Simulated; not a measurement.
# CaHBr (layers cut from the bulk crystal): the gap up the ladder of methods, part 2 of 2

Aim: the gap of CaHBr (layers cut from the bulk crystal) at several levels of theory on one structure, with the time that each takes.

Density functionals, hybrids and G0W0, plane waves, PAW. Known limits of the many-body steps: not at the basis limit; coarse mesh for a sheet; no spin-orbit coupling.

So far. Step 5 (HSE06 on the 4×4×1 mesh): The gap stands +1.39 eV against PBEsol. Step 6 (PBE0 on the 4×4×1 mesh): The gap stands +2.13 eV against PBEsol.

In doubt: masses and optical values from hybrid runs of this build are listed as unsure (step 8), which bears on the screening that GW takes from such a start.

## Step 7: G0W0@PBEsol, 4×4×1 mesh, 557 empty bands, screening to 65 eV

G0W0 replaces the xc potential by the self-energy, built once from these orbitals. Only a window of levels is corrected, while the sums run over the empty bands that the input names.

This step: G0W0 on PBEsol, plane waves, PAW.

input.yaml reads:

```yaml
crystal:
  lattice:
    - [3.7301671325, 0.0, 0.0]
    - [0.0, 3.7301671325, 0.0]
    - [0.0, 0.0, 33.7]
  atoms:
    - { symbol: Br, position: [0.0, 0.5, 0.4221900662] }
    - { symbol: Ca, position: [0.5, 0.0, 0.4620996269] }
    - { symbol: H, position: [0.5, 0.5, 0.5] }
    - { symbol: H, position: [0.0, 0.0, 0.5] }
    - { symbol: Ca, position: [0.0, 0.5, 0.5379003731] }
    - { symbol: Br, position: [0.5, 0.0, 0.5778099338] }
  periodic: [true, true, false]
kpoints:
  mp_grid: { grid: [4, 4, 1] }
hamiltonian:
  xc: pbesol
scf:
  occupations: { method: fixed }
  convergence: { dr2_threshold: 1.0e-10 }
gw:
  n_empty_bands: 557
  ecut_chi: 65.0
  qp_bands: [v2, c2]
  qp_kpoints: band_edges
  screening: { model: contour_deformation }
```

Started as:

```
dft run input.yaml --threads 8 --pin off --max-ram 17510MiB --backend cpu --events-out ev --progress --plain --runs-dir out
```

Numbers of over 12 decimals in the logs are rounded to 6 here.

Log:

```text
[...]
Crystal: 6 atoms, lattice volume = 468.907 Å³
Basis set: ecut = 420 eV, 9161 PW (Γ)
Bands: 24, of which v1, the nominal top of the filled ones, is band 18 counted from 1 (17 counted from 0)
Symmetry: 16 space group operations
[...]
k-points: 6 of 16
[...]
1    20     -2.0545    -6.6707    -4.0684   -12.5017  0.8127    -0.2452    -0.2919  root
[...]
5    17     -7.6908   -15.7029     2.3829   -11.9155  0.7790    -9.1269    -9.0952  root
     5    18     -7.6908   -15.7029     2.3829   -11.9155  0.7790    -9.1269    -9.0952  root
     5    19     -2.1701    -6.4856    -3.7702   -11.6858  0.8181    -0.7126    -0.7402  root
     5    20     -2.1701    -6.4856    -3.7702   -11.6858  0.8181    -0.7126    -0.7402  root
[key lines of the parts left out:]
SCF converged after 9 iterations
Free energy (F): -9099.864812 eV
Fermi energy:    -6.772388 eV
```

It took 70 s on 8 threads of Arm Neoverse V2, shared host; peak memory 5.9 GiB; 8.9 min of CPU time.

This step gave:

```
bands summed                                 : 575
plane waves in the screening matrix          : 609
G0W0 gap on the mesh                         : 6.991 eV
k of the valence top                         : 0, 0, 0
k of the conduction bottom                   : 0, 0, 0
starting gap on the mesh                     : 4.077 eV
least direct G0W0 gap on the computed points : 6.991 eV
```

The gap on the mesh goes from 4.08 eV to 6.99 eV, a correction of +2.91 eV. Between the two edge states, bare exchange in place of the xc potential would open the gap by 8.52 eV, and correlation takes back 5.61 eV.

## Step 8: G0W0@HSE06, 4×4×1 mesh, 259 empty bands, screening to 39 eV

The same correction from a different start measures what one shot leaves open. Bands and cutoff are not those of the step before, so part of the change comes from them.

This step: G0W0 on HSE06, plane waves, PAW.

input.yaml: that of step 7 with these lines changed.

```diff
@@ -16,9 +16,8 @@
 hamiltonian:
-  xc: pbesol
+  xc: hse06
 scf:
   occupations: { method: fixed }
-  convergence: { dr2_threshold: 1.0e-10 }
 gw:
-  n_empty_bands: 557
-  ecut_chi: 65.0
+  n_empty_bands: 259
+  ecut_chi: 39.0
   qp_bands: [v2, c2]
```

Log:

```text
[...]
Crystal: 6 atoms, lattice volume = 468.907 Å³
Basis set: ecut = 420 eV, 9161 PW (Γ)
Bands: 24, of which v1, the nominal top of the filled ones, is band 18 counted from 1 (17 counted from 0)
Symmetry: 16 space group operations
[...]
k-points: 6 of 16
[...]
SCF iter   1: F=—  HF=-9239.777588 eV  |F-HF|=—  |Δ(HF+E_count)|=         —  Δρ=9.41e-4  dr2=5.23e-3  ethr=1.77e-3  ⟨swp⟩=14.0  Hψ=930  notcnv=0
[...]
1    19     -1.4336    -6.5133    -3.4396   -11.4895  0.8459     0.1257     0.1029  root
     1    20     -1.4187    -6.1204    -3.3527   -10.9182  0.8503     0.0458     0.0264  root
[...]
5    17     -8.6590   -15.9118     2.2753   -12.8241  0.8208    -9.4782    -9.4714  root
     5    18     -8.6590   -15.9118     2.2753   -12.8241  0.8208    -9.4782    -9.4714  root
     5    19     -1.6291    -5.9559    -3.2305   -10.3639  0.8521    -0.4396    -0.4516  root
     5    20     -1.6291    -5.9559    -3.2305   -10.3639  0.8521    -0.4396    -0.4516  root
[key lines of the parts left out:]
Free energy (F): -9245.612407 eV
Fermi energy:    -7.526742 eV
```

Wall time 2.1 min (8 threads); peak memory 5.3 GiB.

Numbers from this step:

- bands summed: 277
- plane waves in the screening matrix: 243
- G0W0 gap on the mesh: 7.635 eV
- k of the valence top: 0, 0, 0
- k of the conduction bottom: 0, 0, 0
- starting gap on the mesh: 5.448 eV
- least direct G0W0 gap on the computed points: 7.635 eV

Against the run with 4×4×1 mesh, 557 empty bands, screening to 65 eV on PBEsol, the gap moves by +0.64 eV, while the start moved by +1.37 eV.

## Step 9: The ladder

Times are wall times on 8 threads of Arm Neoverse V2, shared host, good to a factor of about two. G0W0 rows are gaps on the mesh, lowered by the amount that the mesh misses the start's edges, a rough step that assumes the same correction there, and left as they are where G0W0 moved an edge. Each GW time includes its own self-consistent start, and the row with a band path holds that path's cost.

| level | mesh | empty bands, cutoff | gap (eV) | least direct gap (eV) | time |
| --- | --- | --- | --- | --- | --- |
| PBEsol | 6×6×1 | - | 4.06 | 4.08 | 2.8 s |
| PBEsol+SOC | 6×6×1 | - | 4.06 | 4.08 | 27 s |
| r2SCAN | 6×6×1 | - | 4.74 | 4.74 | 4.3 s |
| HSE06 | 4×4×1 | - | 5.45 | 5.45 | 35 s |
| PBE0 | 4×4×1 | - | 6.19 | 6.19 | 36 s |
| G0W0@PBEsol | 4×4×1 | 557, 65 eV | 6.98 | - | 70 s |
| G0W0@HSE06 | 4×4×1 | 259, 39 eV | 7.63 | - | 2.1 min |

## Step 10: Results

```yaml
pbesol: 4.06 eV
pbesol_soc: 4.06 eV
r2scan: 4.74 eV
hse06: 5.45 eV
pbe0: 6.19 eV
g0w0_pbesol: 6.98 eV (575 bands)
g0w0_hse06: 7.63 eV (277 bands)
how_g0w0_is_read: gap on the mesh, lowered by the amount that the mesh misses the start's edges, a rough step that assumes the same correction there
known_limits: not at the basis limit; coarse mesh for a sheet; no spin-orbit coupling
```

What this shows: No functional comes within 0.25 eV of G0W0@PBEsol. Of the functionals, PBE0 lies nearest G0W0@PBEsol (−0.78 eV). The G0W0 values span 0.66 eV over their starting points, which themselves span 1.39 eV; the highest and lowest are at different counts of bands, so the spread is not like for like. PBE0 lies 0.74 eV above HSE06, from the long-range exchange that HSE06 screens away. Spin-orbit coupling changes the PBEsol gap by −0.003 eV; only rows marked SOC hold it. The G0W0 rows differ in bands and cutoff, so their differences hold a basis part of either sign. Bands and cutoff are finite, so the gap is not at the basis limit. The miss can reach some tenths of an eV and take either sign; the mesh is an error of its own. Mesh or cutoff lie under what a gap needs, so these runs test behaviour and cost; their gaps are not to be quoted. The mesh in the plane is coarse for a sheet; gap and any exciton binding can still move on denser ones.

[Paths, hosts, dates, memory and timing lines, banners, echoed tables and standing remarks are left out of the program output.]

[Logs are printed without paths, hosts, clocks, repeated set-up lines and the standing remarks that a program may print on its own settings, such as how far it seeks lower states.]

[Runs of the session that timed out or met a known fault of the program may be left out.]

[Cells called generated may have been cut or substituted from an entry of the Crystallography Open Database or the Materials Project.]

[Hosts, paths, dates, database ids (printed as entryN), source tags and the programs' standing remarks are cut or masked in the printed files.]
